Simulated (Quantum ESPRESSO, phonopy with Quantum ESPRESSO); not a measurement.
# NaCl (Fm-3m): a volume series of phonon spectra, part 7 of 8

Which modes of NaCl drive its thermal expansion?

Measurements to reproduce:
- volume expansion coefficient 121.2 1e-6/K near room temperature (given in “Descriptors for thermal expansion in solids”, 2017, arXiv:1701.03966)
- volume expansion coefficient 119.1 1e-6/K and heat capacity C_P per formula unit 50.54 J/mol/K near room temperature (given in “High-Throughput Prediction of Finite-Temperature Properties using the Quasi-Harmonic Approximation”, 2016, arXiv:1603.06924)

Quantum ESPRESSO 7.5; DFT PBEsol, scalar-relativistic, plane waves, PseudoDojo norm-conserving pseudopotentials.

So far. Step 16 (Phonons, V/V0 0.985): The time given is that of the 2 pw.x runs on displaced cells behind this step. Step 17 (Self-consistent run, V/V0 1.03): The run ends at a pressure of -0.71 GPa.

The database entry behind the starting cell differs from later determinations by our own check (an axis about 0.4 % short against later determinations), so it need not match the best structure at ambient conditions.

**18. Born charges and dielectric tensor**

In a polar crystal the Born charges and ε∞ give the long-range dipole term that a finite supercell misses. They are those of this k-mesh and were not tested on a denser one; where the gap is small they converge slowly, and the LO modes with them.

File ph.in:

```
phonons
 &inputph
    prefix='x',
    outdir='./tmp',
    fildyn='x.dyn',
    tr2_ph=1.0d-18,
    epsil=.true.,
 /
0.000000000 0.000000000 0.000000000
```

File scf.in:

```
 &control
    calculation='scf',
    prefix='x',
    outdir='./tmp',
    pseudo_dir='./pseudo',
    tprnfor=.true.,
    tstress=.true.,
 /
 &system
    ibrav=0,
    nat=2,
    ntyp=2,
    ecutwfc=88.0,
    occupations='fixed',
    nbnd=10,
 /
 &electrons
    conv_thr=1.0d-12,
    mixing_beta=0.7,
    electron_maxstep=100,
 /
ATOMIC_SPECIES
 Na     22.9898  Na.upf
 Cl     35.4500  Cl.upf
CELL_PARAMETERS angstrom
     0.000000000    2.829581665    2.829581665
     2.829581665    0.000000000    2.829581665
     2.829581665    2.829581665    0.000000000
ATOMIC_POSITIONS crystal
 Na     0.000000000   0.000000000   0.000000000
 Cl     0.500000000   0.500000000   0.500000000
K_POINTS automatic
 8 8 8 0 0 0
```

Command:

```bash
> OMP_NUM_THREADS=1 mpirun -n 8 ph.x -nk 8 -in ph.in > ph.out
```

Output:

```text
[banner, memory and clock lines left out]
Program PHONON v.7.5

     ./tmp/x.save/

     IMPORTANT: XC functional enforced from input :
     Exchange-correlation= PBESOL
                           (   1   4  10   8   0   0   0)
     Any further DFT definition will be discarded
     Please, verify this is what you really want

     G-vector sticks info

     Reading collected, re-writing distributed wavefunctions in ./tmp/

     Number and degeneracy of irreps per q-point
       N         xq(1)         xq(2)         xq(3)   N irreps
[...]
freq (    1) =       1.095197 [THz] =      36.531839 [cm-1]
     freq (    2) =       1.095197 [THz] =      36.531839 [cm-1]
     freq (    3) =       1.095197 [THz] =      36.531839 [cm-1]
     freq (    4) =       4.847266 [THz] =     161.687397 [cm-1]
     freq (    5) =       4.847266 [THz] =     161.687397 [cm-1]
     freq (    6) =       4.847266 [THz] =     161.687397 [cm-1]
 **************************************************************************

     Mode symmetry, O_h (m-3m)  point group:

     freq (   1-   3) =         36.5  [cm-1]   --> T_1u G_15  G_4- I
     freq (   4-   6) =        161.7  [cm-1]   --> T_1u G_15  G_4- I
```

It took 59 s on 8 MPI ranks of Arm Neoverse V2, shared host.

The Born charges sum to zero within 2.0e-4 e; the rest is removed before use. Acoustic frequencies in this log differ from zero by the error of the sum rule, which ph.x does not impose. This version of ph.x has a suspected fault in its gradient-corrected response, so the tensors carry some doubt.

**19. Forces on a displaced cell**

One atom (for the harmonic constants) or a pair of atoms (for the cubic ones) is moved by a few hundredths of an ångström; the forces on all atoms give a column of force constants. The threshold is tight because the forces are small.

System of this step: NaCl. It takes space group Imm2 (No. 44, orthorhombic). The conventional cell has a = 8.003 Å, b = 11.318 Å, c = 8.003 Å, α = 90.00°, β = 90.00°, γ = 90.00°. Nearest to Na lie 6 Cl at 2.82 to 2.84 Å. Na has 6 Cl at 2.83 Å nearest. Nearest to Na lie 6 Cl at 2.83 Å. Nearest to Cl lie 6 Na at 2.83 Å. Farther neighbours and most contacts between anions are not listed.

File disp-00001.in:

```
 &control
    calculation='scf',
    prefix='x',
    outdir='./tmp',
    pseudo_dir='./pseudo',
    tprnfor=.true.,
    disk_io='none',
 /
 &system
    ibrav=0,
    nat=16,
    ntyp=2,
    ecutwfc=88.0,
    occupations='fixed',
    nbnd=66,
 /
 &electrons
    conv_thr=1.0d-11,
    mixing_beta=0.7,
    electron_maxstep=100,
 /
ATOMIC_SPECIES
 Na     22.9898  Na.upf
 Cl     35.4500  Cl.upf
CELL_PARAMETERS angstrom
     0.000000000    5.659163331    5.659163331
     5.659163331    0.000000000    5.659163331
     5.659163331    5.659163331    0.000000000
ATOMIC_POSITIONS crystal
 Na     0.002498980   0.000000000   0.000000000
 Na     0.500000000   0.000000000   0.000000000
 Na     0.000000000   0.500000000   0.000000000
 Na     0.500000000   0.500000000   0.000000000
 Na     0.000000000   0.000000000   0.500000000
 Na     0.500000000   0.000000000   0.500000000
 Na     0.000000000   0.500000000   0.500000000
 Na     0.500000000   0.500000000   0.500000000
 Cl     0.250000000   0.250000000   0.250000000
 Cl     0.750000000   0.250000000   0.250000000
 Cl     0.250000000   0.750000000   0.250000000
 Cl     0.750000000   0.750000000   0.250000000
 Cl     0.250000000   0.250000000   0.750000000
 Cl     0.750000000   0.250000000   0.750000000
 Cl     0.250000000   0.750000000   0.750000000
 Cl     0.750000000   0.750000000   0.750000000
K_POINTS automatic
 3 3 3 0 0 0
```

Command:

```bash
> OMP_NUM_THREADS=1 mpirun -n 4 pw.x -nk 4 -in disp-00001.in > disp-00001.out
```

Output:

```text
[banner, memory and clock lines left out]
Program PWSCF v.7.5

     Message from routine setup:
     using ibrav=0 with symmetry is DISCOURAGED, use correct ibrav instead

     G-vector sticks info

     bravais-lattice index     =            0
     lattice parameter (alat)  =      15.1240  a.u.
     unit-cell volume          =    2446.1511 (a.u.)^3
     number of atoms/cell      =           16
     number of atomic types    =            2
     number of electrons       =       128.00
[...]
atom    1 type  1   force =    -0.00000000   -0.00118526   -0.00118526
     atom    2 type  1   force =    -0.00000000    0.00027746    0.00027746
     atom    3 type  1   force =     0.00021370   -0.00000563    0.00006373
[...]
atom   15 type  2   force =     0.00000159    0.00005616    0.00005616
     atom   16 type  2   force =     0.00000049   -0.00000500   -0.00000500

     Total force =     0.001897     Total SCF correction =     0.000001
     Message from routine punch:
     Nothing written, as per user request (disk_io='none')
[key lines of the parts left out:]
!    total energy              =    -993.97236030 Ry
convergence has been achieved in  12 iterations
```

Elapsed: 2.2 min, on 4 MPI ranks.

**20. Lattice dynamics at this volume, V/V0 1.03**

This step: DFT PBEsol, scalar-relativistic, plane waves, PseudoDojo norm-conserving pseudopotentials (phonopy with Quantum ESPRESSO 4.10.0 / 7.5).

Run time: 2.2 min. Hardware: 8 threads; 17 min of CPU time.

No mode is imaginary beyond numerical noise along the path. The highest zone-centre mode (no LO–TO term) moved by -7.7 % for a volume change of +3.0 %.

The time given is that of the 2 pw.x runs on displaced cells behind this step.

**21. Self-consistent run, V/V0 0.97**

A tight ground state at this cell gives the energy of this member; its pressure is the stress at this cutoff, which can carry an offset from the finite basis.

This step: DFT PBEsol, scalar-relativistic, plane waves, PseudoDojo norm-conserving pseudopotentials (Quantum ESPRESSO 7.5).

System of this step: NaCl. It takes space group Fm-3m (No. 225, cubic). The conventional cell has a = 5.547 Å, b = 5.547 Å, c = 5.547 Å, α = 90.00°, β = 90.00°, γ = 90.00°. Nearest to Na lie 6 Cl at 2.77 Å. Nearest to Cl lie 6 Na at 2.77 Å. Farther neighbours and most contacts between anions are not listed.

scf.in, as its differences from that of step 18:

```diff
@@ -25,5 +25,5 @@
 CELL_PARAMETERS angstrom
-     0.000000000    2.829581665    2.829581665
-     2.829581665    0.000000000    2.829581665
-     2.829581665    2.829581665    0.000000000
+     0.000000000    2.773535544    2.773535544
+     2.773535544    0.000000000    2.773535544
+     2.773535544    2.773535544    0.000000000
 ATOMIC_POSITIONS crystal
```

Command:

```bash
> OMP_NUM_THREADS=1 mpirun -n 8 pw.x -nk 8 -in scf.in > scf.out
```

Output:

```text
[banner, memory and clock lines left out]
Program PWSCF v.7.5

     Message from routine setup:
     using ibrav=0 with symmetry is DISCOURAGED, use correct ibrav instead

     G-vector sticks info

     bravais-lattice index     =            0
     lattice parameter (alat)  =       7.4122  a.u.
     unit-cell volume          =     287.9571 (a.u.)^3
     number of atoms/cell      =            2
     number of atomic types    =            2
     number of electrons       =        16.00
[...]
atom    2 type  2   force =     0.00000000    0.00000000   -0.00000000

     Total force =     0.000000     Total SCF correction =     0.000000

     Computing stress (Cartesian axis) and pressure

          total   stress  (Ry/bohr**3)                   (kbar)     P=        8.47
   0.00005759  -0.00000000   0.00000000            8.47       -0.00        0.00
  -0.00000000   0.00005759  -0.00000000           -0.00        8.47       -0.00
  -0.00000000  -0.00000000   0.00005759           -0.00       -0.00        8.47

     XML data file, charge density, pseudopotentials, collected wavefunctions
[key lines of the parts left out:]
!    total energy              =    -124.24652498 Ry
convergence has been achieved in  11 iterations
```

Elapsed: 4.2 s, on 8 MPI ranks.

The run ends at a pressure of 0.85 GPa.

**22. Zone-centre response**

In a polar crystal the Born charges and ε∞ give the long-range dipole term that a finite supercell misses. They are those of this k-mesh and were not tested on a denser one; where the gap is small they converge slowly, and the LO modes with them.

ph.in is that of step 18.

scf.in is that of step 21.

Command:

```bash
> OMP_NUM_THREADS=1 mpirun -n 8 ph.x -nk 8 -in ph.in > ph.out
```

Output:

```text
[banner, memory and clock lines left out]
Program PHONON v.7.5

     ./tmp/x.save/

     IMPORTANT: XC functional enforced from input :
     Exchange-correlation= PBESOL
                           (   1   4  10   8   0   0   0)
     Any further DFT definition will be discarded
     Please, verify this is what you really want

     G-vector sticks info

     Reading collected, re-writing distributed wavefunctions in ./tmp/

     Number and degeneracy of irreps per q-point
       N         xq(1)         xq(2)         xq(3)   N irreps
[...]
freq (    1) =       1.060605 [THz] =      35.377965 [cm-1]
     freq (    2) =       1.060605 [THz] =      35.377965 [cm-1]
     freq (    3) =       1.060605 [THz] =      35.377965 [cm-1]
     freq (    4) =       5.555557 [THz] =     185.313439 [cm-1]
     freq (    5) =       5.555557 [THz] =     185.313439 [cm-1]
     freq (    6) =       5.555557 [THz] =     185.313439 [cm-1]
 **************************************************************************

     Mode symmetry, O_h (m-3m)  point group:

     freq (   1-   3) =         35.4  [cm-1]   --> T_1u G_15  G_4- I
     freq (   4-   6) =        185.3  [cm-1]   --> T_1u G_15  G_4- I
```

Run time: 58 s. Hardware: 8 MPI ranks; 7.7 min of CPU time.

The Born charges sum to zero within 2.3e-4 e; the rest is removed before use. Acoustic frequencies in this log differ from zero by the error of the sum rule, which ph.x does not impose. This version of ph.x has a suspected fault in its gradient-corrected response, so the tensors carry some doubt.

**23. A displaced supercell**

One atom (for the harmonic constants) or a pair of atoms (for the cubic ones) is moved by a few hundredths of an ångström; the forces on all atoms give a column of force constants. The threshold is tight because the forces are small.

System of this step: NaCl. Symmetry: Imm2, No. 44, orthorhombic system. Conventional cell: a = 7.845 Å, b = 11.094 Å, c = 7.845 Å, α = 90.00°, β = 90.00°, γ = 90.00°. Nearest to Na lie 6 Cl at 2.76 to 2.79 Å. Na has 6 Cl at 2.77 Å nearest. Nearest to Na lie 6 Cl at 2.77 Å. Nearest to Cl lie 6 Na at 2.77 Å. Farther neighbours and most contacts between anions are not listed.

disp-00001.in, as its differences from that of step 19:

```diff
@@ -25,7 +25,7 @@
 CELL_PARAMETERS angstrom
-     0.000000000    5.659163331    5.659163331
-     5.659163331    0.000000000    5.659163331
-     5.659163331    5.659163331    0.000000000
+     0.000000000    5.547071088    5.547071088
+     5.547071088    0.000000000    5.547071088
+     5.547071088    5.547071088    0.000000000
 ATOMIC_POSITIONS crystal
- Na     0.002498980   0.000000000   0.000000000
+ Na     0.002549478   0.000000000   0.000000000
  Na     0.500000000   0.000000000   0.000000000
```

Command:

```bash
> OMP_NUM_THREADS=1 mpirun -n 4 pw.x -nk 4 -in disp-00001.in > disp-00001.out
```

Output:

```text
[banner, memory and clock lines left out]
Program PWSCF v.7.5

     Message from routine setup:
     using ibrav=0 with symmetry is DISCOURAGED, use correct ibrav instead

     G-vector sticks info

     bravais-lattice index     =            0
     lattice parameter (alat)  =      14.8244  a.u.
     unit-cell volume          =    2303.6569 (a.u.)^3
     number of atoms/cell      =           16
     number of atomic types    =            2
     number of electrons       =       128.00
[...]
atom    1 type  1   force =    -0.00000000   -0.00148010   -0.00148010
     atom    2 type  1   force =     0.00000000    0.00029391    0.00029391
     atom    3 type  1   force =     0.00022216   -0.00000464    0.00007172
[...]
atom   15 type  2   force =     0.00000258    0.00004833    0.00004833
     atom   16 type  2   force =     0.00000042   -0.00000234   -0.00000234

     Total force =     0.002365     Total SCF correction =     0.000002
     Message from routine punch:
     Nothing written, as per user request (disk_io='none')
[key lines of the parts left out:]
!    total energy              =    -993.97213855 Ry
convergence has been achieved in  11 iterations
```

It took 1.9 min on 4 MPI ranks.

**24. Lattice dynamics at this volume, V/V0 0.97**

This step: DFT PBEsol, scalar-relativistic, plane waves, PseudoDojo norm-conserving pseudopotentials (phonopy with Quantum ESPRESSO 4.10.0 / 7.5).

The job ended after 1.9 min (8 threads; 15 min of CPU time).

No mode is imaginary beyond numerical noise along the path. The highest zone-centre mode (no LO–TO term) moved by +7.1 % for a volume change of -3.0 %.

The time given is that of the 2 pw.x runs on displaced cells behind this step.

**25. Ground state at this cell, V/V0 1.05**

A tight ground state at this cell gives the energy of this member; its pressure is the stress at this cutoff, which can carry an offset from the finite basis.

This step: DFT PBEsol, scalar-relativistic, plane waves, PseudoDojo norm-conserving pseudopotentials (Quantum ESPRESSO 7.5).

System of this step: NaCl. The structure is cubic, space group Fm-3m (No. 225). The conventional cell has a = 5.696 Å, b = 5.696 Å, c = 5.696 Å, α = 90.00°, β = 90.00°, γ = 90.00°. Nearest to Na lie 6 Cl at 2.85 Å. Nearest to Cl lie 6 Na at 2.85 Å. Farther neighbours and most contacts between anions are not listed.

scf.in, as its differences from that of step 22:

```diff
@@ -25,5 +25,5 @@
 CELL_PARAMETERS angstrom
-     0.000000000    2.773535544    2.773535544
-     2.773535544    0.000000000    2.773535544
-     2.773535544    2.773535544    0.000000000
+     0.000000000    2.847778832    2.847778832
+     2.847778832    0.000000000    2.847778832
+     2.847778832    2.847778832    0.000000000
 ATOMIC_POSITIONS crystal
```

Command:

```bash
> OMP_NUM_THREADS=1 mpirun -n 8 pw.x -nk 8 -in scf.in > scf.out
```

Output:

```text
[banner, memory and clock lines left out]
Program PWSCF v.7.5

     Message from routine setup:
     using ibrav=0 with symmetry is DISCOURAGED, use correct ibrav instead

     G-vector sticks info

     bravais-lattice index     =            0
     lattice parameter (alat)  =       7.6106  a.u.
     unit-cell volume          =     311.7061 (a.u.)^3
     number of atoms/cell      =            2
     number of atomic types    =            2
     number of electrons       =        16.00
[...]
atom    2 type  2   force =     0.00000000    0.00000000    0.00000000

     Total force =     0.000000     Total SCF correction =     0.000000

     Computing stress (Cartesian axis) and pressure

          total   stress  (Ry/bohr**3)                   (kbar)     P=      -11.24
  -0.00007642  -0.00000000  -0.00000000          -11.24       -0.00       -0.00
  -0.00000000  -0.00007642  -0.00000000           -0.00      -11.24       -0.00
  -0.00000000  -0.00000000  -0.00007642           -0.00       -0.00      -11.24

     XML data file, charge density, pseudopotentials, collected wavefunctions
[key lines of the parts left out:]
!    total energy              =    -124.24618475 Ry
convergence has been achieved in  11 iterations
```

Elapsed: 4.2 s, on 8 MPI ranks; 33 s of CPU time.

The run ends at a pressure of -1.12 GPa.

**26. Zone-centre response**

In a polar crystal the Born charges and ε∞ give the long-range dipole term that a finite supercell misses. They are those of this k-mesh and were not tested on a denser one; where the gap is small they converge slowly, and the LO modes with them.

ph.in is that of step 22.

scf.in is that of step 25.

Command:

```bash
> OMP_NUM_THREADS=1 mpirun -n 8 ph.x -nk 8 -in ph.in > ph.out
```

Output:

```text
[banner, memory and clock lines left out]
Program PHONON v.7.5

     ./tmp/x.save/

     IMPORTANT: XC functional enforced from input :
     Exchange-correlation= PBESOL
                           (   1   4  10   8   0   0   0)
     Any further DFT definition will be discarded
     Please, verify this is what you really want

     G-vector sticks info

     Reading collected, re-writing distributed wavefunctions in ./tmp/

     Number and degeneracy of irreps per q-point
       N         xq(1)         xq(2)         xq(3)   N irreps
[...]
freq (    1) =       1.103458 [THz] =      36.807390 [cm-1]
     freq (    2) =       1.103458 [THz] =      36.807390 [cm-1]
     freq (    3) =       1.103458 [THz] =      36.807390 [cm-1]
     freq (    4) =       4.628281 [THz] =     154.382849 [cm-1]
     freq (    5) =       4.628281 [THz] =     154.382849 [cm-1]
     freq (    6) =       4.628281 [THz] =     154.382849 [cm-1]
 **************************************************************************

     Mode symmetry, O_h (m-3m)  point group:

     freq (   1-   3) =         36.8  [cm-1]   --> T_1u G_15  G_4- I
     freq (   4-   6) =        154.4  [cm-1]   --> T_1u G_15  G_4- I
```

Run time: 60 s. Hardware: 8 MPI ranks; 8 min of CPU time.

The Born charges sum to zero within 2.0e-4 e; the rest is removed before use. Acoustic frequencies in this log differ from zero by the error of the sum rule, which ph.x does not impose. This version of ph.x has a suspected fault in its gradient-corrected response, so the tensors carry some doubt.

**27. Forces on a displaced cell**

One atom (for the harmonic constants) or a pair of atoms (for the cubic ones) is moved by a few hundredths of an ångström; the forces on all atoms give a column of force constants. The threshold is tight because the forces are small.

System of this step: NaCl. The structure is orthorhombic, space group Imm2 (No. 44). The conventional cell has a = 8.055 Å, b = 11.391 Å, c = 8.055 Å, α = 90.00°, β = 90.00°, γ = 90.00°. Nearest to Na lie 6 Cl at 2.83 to 2.86 Å. Nearest to Na lie 6 Cl at 2.85 Å. Na has 6 Cl at 2.85 Å nearest. Cl has 6 Na at 2.85 Å nearest. Farther neighbours and most contacts between anions are not listed.

disp-00001.in, as its differences from that of step 23:

```diff
@@ -25,7 +25,7 @@
 CELL_PARAMETERS angstrom
-     0.000000000    5.547071088    5.547071088
-     5.547071088    0.000000000    5.547071088
-     5.547071088    5.547071088    0.000000000
+     0.000000000    5.695557664    5.695557664
+     5.695557664    0.000000000    5.695557664
+     5.695557664    5.695557664    0.000000000
 ATOMIC_POSITIONS crystal
- Na     0.002549478   0.000000000   0.000000000
+ Na     0.002483012   0.000000000   0.000000000
  Na     0.500000000   0.000000000   0.000000000
```

Command:

```bash
> OMP_NUM_THREADS=1 mpirun -n 4 pw.x -nk 4 -in disp-00001.in > disp-00001.out
```

Output:

```text
[banner, memory and clock lines left out]
Program PWSCF v.7.5

     Message from routine setup:
     using ibrav=0 with symmetry is DISCOURAGED, use correct ibrav instead

     G-vector sticks info

     bravais-lattice index     =            0
     lattice parameter (alat)  =      15.2212  a.u.
     unit-cell volume          =    2493.6492 (a.u.)^3
     number of atoms/cell      =           16
     number of atomic types    =            2
     number of electrons       =       128.00
[...]
atom    1 type  1   force =    -0.00000000   -0.00111747   -0.00111747
     atom    2 type  1   force =     0.00000000    0.00027361    0.00027361
     atom    3 type  1   force =     0.00021105   -0.00000486    0.00006253
[...]
atom   15 type  2   force =     0.00000131    0.00005931    0.00005931
     atom   16 type  2   force =     0.00000047   -0.00000464   -0.00000464

     Total force =     0.001789     Total SCF correction =     0.000001
     Message from routine punch:
     Nothing written, as per user request (disk_io='none')
[key lines of the parts left out:]
!    total energy              =    -993.96939231 Ry
convergence has been achieved in  12 iterations
```

It took 2.2 min on 4 MPI ranks.

(Part 7 of 8 ends here.)

[Logs are printed without paths, hosts, clocks, repeated set-up lines and the standing remarks that a program may print on its own settings, such as how far it seeks lower states.]

[Hosts, paths, dates, database ids (printed as entryN), source tags and the programs' standing remarks are cut or masked in the printed files.]

[A step with changed settings may run another functional than the one named; its input shows which.]

[Of the runs on displaced cells, only some may be shown.]
